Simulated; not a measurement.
# Optical response of SnS2 (Berndtite-2T)

Wanted: where SnS2 (Berndtite-2T) starts to absorb, how strongly, and its refractive index. The cell comes from an older database entry, whose edges can differ from later determinations, mostly by under a per cent.

Main program and level: unnamed code; DFT, PBE, plane-wave PAW, default files, scalar-relativistic, independent-particle optical response without local fields.

The database entry behind the starting cell differs from later determinations by our own check (c about 0.5 % short), so it need not match the best structure at ambient conditions.

## (1) The starting structure

Symmetry: P-3m1, No. 164, trigonal system. Conventional cell: a = 3.639 Å, b = 3.639 Å, c = 5.868 Å, α = 90.00°, β = 90.00°, γ = 120.00°. Nearest to Sn lie 6 S at 2.56 Å. Nearest to S lie 3 Sn at 2.56 Å. Farther neighbours and most contacts between anions are not listed.

## (2) Ground state and bands

The self-consistent density comes first; it also tells whether there is a gap, which decides the occupations and the need for a Drude term.

This step: DFT, PBE, plane-wave PAW, default files, scalar-relativistic, ground state.

input.yaml reads:

```yaml
crystal:
  lattice:
    - [3.639, 0.0, 0.0]
    - [-1.8195, 3.1514664444, 0.0]
    - [0.0, 0.0, 5.868]
  atoms:
    - { symbol: Sn, position: [0.0, 0.0, 0.0] }
    - { symbol: S, position: [0.6666666667, 0.3333333333, 0.75] }
    - { symbol: S, position: [0.3333333333, 0.6666666667, 0.25] }
kpoints:
  mp_grid: { grid: [7, 7, 4] }
  band_path:
    path:
      - [[0.0, 0.0, 0.0], [0.5, 0.0, 0.0], [0.33333333, 0.33333333, 0.0], [0.0, 0.0, 0.0], [0.0, 0.0, 0.5], [0.5, 0.0, 0.5], [0.33333333, 0.33333333, 0.5], [0.0, 0.0, 0.5]]
      - [[0.5, 0.0, 0.5], [0.5, 0.0, 0.0]]
      - [[0.33333333, 0.33333333, 0.0], [0.33333333, 0.33333333, 0.5]]
    npoints: 6
scf:
  occupations: { method: fermi_dirac, width: 0.05 }
  n_extra_bands: 7
hamiltonian:
  xc: pbe
  pseudopotentials: { kind: paw }
output:
  forces: true
  stress: true
  populations: true
  write_bands: true
  write_density: true
  write_potential: true
  elf: true
  volumetric_format: npy
```

Run with:

```console
> dft run input.yaml --threads 4 --pin off --max-ram 8192MiB --backend cpu --events-out ev --progress --plain --runs-dir out
```

Then come: spectrum; static response with local fields. Settings of the main run: response mesh 12×12×6, line width 0.1 eV, cutoff 420 eV, fixed occupations.

Before running: what should come out for the gap on the path and least direct gap on the path?

Light drives vertical transitions, so the absorption sets in only above the least direct gap, 1.96 eV, apart from the broadening. At this level (PBE, independent particles) SnS2 has a mean ε∞ = 8.78 (7.66 with local fields) and n = 3.04 at 1550 nm (E ∥ x); absorption sets in near 2.0 eV, and Im ε peaks at 5.5 eV (E ∥ x). The gap is indirect (1.42 eV), so absorption without phonons can begin only at the direct gap of 1.95 eV.

- gap on the path: 1.42 eV
- least direct gap on the path: 1.95 eV
- electronic dielectric constant ε∞, mean over x, y and z (by symmetry where fewer were run) (independent particles): 8.78
- absorption onset, first axis (α over 10⁴ cm⁻¹, or the direct gap if that lies higher): 1.96 eV
- main peak of Im epsilon, first axis: 5.53 eV
- centre of weight of the strongest loss peak in the window, first axis: 18.2 eV
- photocurrent from vertical transitions in a film 500 nm thick on a perfect mirror (two passes), AM1.5G, no front reflection, all carriers collected: 15.1 mA/cm²
- electronic dielectric constant ε∞, mean over x, y and z (by symmetry where fewer were run) (static response with local fields): 7.66

Absorption passes 10⁴ cm⁻¹ from the direct gap on, 1.96 eV, inside the visible range. The strongest loss structure up to 22 eV has its centre of weight at 18.2 eV; a free-electron gas of the 20.3 electrons in the f-sum would put its plasmon at 20.4 eV. Distinct maxima of Im ε, read by a parabola through the highest points, lie at 4.34 eV (16), 5.02 eV (15), 5.53 eV (17) and 6.36 eV (11) for E ∥ x or y. The f-sum over the summed bands holds 20.3 of the cell's 26 electrons outside the frozen cores, 12 of which lie in bands more than 12 eV below the Fermi level, whose transitions come at higher energies. Up to 22 eV the strength has a mean oscillator energy of 6.0 eV, close to the main peak. A film 1 µm thick would pass 2 % of daylight and look red, dark in transmission (x = 0.685, y = 0.314). A larger true gap would move the edge to shorter wavelengths and change the colour. At 1064 nm the birefringence n(z) − n(x) is -0.076: the crystal is uniaxial negative at this level. In the base spectrum excitons and phonon-assisted transitions are missing, and so are local fields; PBE gaps are as a rule too small, which pulls the onset down and ε∞ up. In the base run ε includes the program's bounded estimate of what the bands above those summed add. Spin-orbit coupling is left out although heavy atoms are present.

Wall times in the study that this comes from, which may hold more runs than are used here (PBE, SnS2, 3 atoms, k-mesh 7×7×4, cutoff 420 eV), all on 4 threads of Intel Xeon Platinum 8488C (Sapphire Rapids), shared host:

| run | dense mesh | wall time |
| --- | --- | --- |
| SCF and bands | – | 0.83 s |
| SCF and optical response | 12×12×6 | 19 s |
| dielectric response | – | 20 s |

[Logs are printed without paths, hosts, clocks, repeated set-up lines and the standing remarks that a program may print on its own settings, such as how far it seeks lower states.]

[Hosts, paths, dates, database ids (printed as entryN), source tags and the programs' standing remarks are cut or masked in the printed files.]
